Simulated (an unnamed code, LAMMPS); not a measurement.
## Glassy 71SiO2-12Al2O3-8ZnO-8Li2O (mol %) (152 atoms): a reference run and its variants

Density of this cell: 2.68 g/cm³. The cell holds 152 atoms: 34 Si, 12 Al, 4 Zn, 8 Li and 94 O. Cell: a = 12.433 Å, b = 12.433 Å, c = 12.433 Å, α = 90.0°, β = 90.0°, γ = 90.0°. 152 atoms (34 Si, 12 Al, 4 Zn, 8 Li, 94 O) placed at random at 2.52 g/cm³, melted at 4000 K for 10 ps at fixed volume with the Morse and Coulomb pair potential with partial charges (Pedone, Malavasi, Menziani, Cormack and Segre, J. Phys. Chem. B 110, 11780 (2006)). Quenched from 4000 K to 300 K at 50 K/ps and fixed volume, held 10 ps at zero pressure.

Geometry: as built.

Reference run: Kohn-Sham DFT, PBE, PAW (set soft_2), plane waves (unnamed code), cutoff 420 eV, Γ point, fixed occupations.

```
r.m.s. force component                           : 1.376 eV/Å
pressure                                         : 6.055 GPa
gap (highest filled to lowest empty level) : 3.345 eV
SCF cycles                                       : 10
time                                             : 2.1 min on 4 threads of Arm Neoverse N1, shared host
```

Q: Estimate how much each variant changes the results, and its time and memory.
- cutoff 500 eV
- cutoff 250 eV
- k-mesh 2×2×2
- functional PBEsol
- basis.xc_grid = 1, scf.mixing.algorithm = "anderson", scf.mixing.beta = 0.5, scf.mixing.ndim = 16, scf.occupations.method = "cold" and scf.occupations.width = 0.15

Differences are against the plane-wave reference (Kohn-Sham DFT, PBE, PAW (set soft_2), plane waves), whose r.m.s. force component is 1.38 eV/Å. Energies are set beside the reference only for runs with its functional, potentials and electron count. The program adds a Pulay correction for the finite basis to its stress, so pressure follows the cutoff otherwise than in a code without one. Times are for 4 threads of Arm Neoverse N1, shared host. The reference's time includes ELF and grids, which some other runs skip.

| run | Δ force, r.m.s. (meV/Å) | share of r.m.s. force (%) | Δ energy (meV/atom) | Δ pressure (GPa) | Δ gap (eV) | cycles | time | host memory (GiB) |
| --- | --- | --- | --- | --- | --- | --- | --- | --- |
| reference | - | - | - | - | - | 10 | 2.1 min | 3.1 |
| cutoff 500 eV | 0.795 | 0.0578 | -3.24 | 0.0138 | 0.0012 | 10 | 2.5 min | 3.7 |
| cutoff 250 eV | 160 | 11.7 | 1251 | 2.57 | -0.115 | 11 | 73 s | 1.6 |
| k-mesh 2×2×2 | 1.21 | 0.0879 | -0.305 | 0.0045 | -4.0e-4 | 10 | 24 min | 6.8 |
| functional PBEsol | 59.2 | 4.30 | - | -2.99 | -0.0621 | 10 | 99 s | 3.1 |
| basis.xc_grid = 1, scf.mixing.algorithm = "anderson", scf.mixing.beta = 0.5, scf.mixing.ndim = 16, scf.occupations.method = "cold" and scf.occupations.width = 0.15 | 0.6 | 0.0436 | -0.021 | 9.0e-4 | -1.0e-4 | 10 | 94 s | 2.9 |

The change to functional PBEsol moves the forces by 59 meV/Å r.m.s. (4.3 %). Among numerical settings the force difference runs from 0.6 meV/Å (basis.xc_grid = 1, scf.mixing.algorithm = "anderson", scf.mixing.beta = 0.5, scf.mixing.ndim = 16, scf.occupations.method = "cold" and scf.occupations.width = 0.15) to 160 meV/Å (cutoff 250 eV). 

[Logs are printed without paths, hosts, clocks, repeated set-up lines and the standing remarks that a program may print on its own settings, such as how far it seeks lower states.]

[Hosts, paths, dates, database ids (printed as entryN), source tags and the programs' standing remarks are cut or masked in the printed files.]
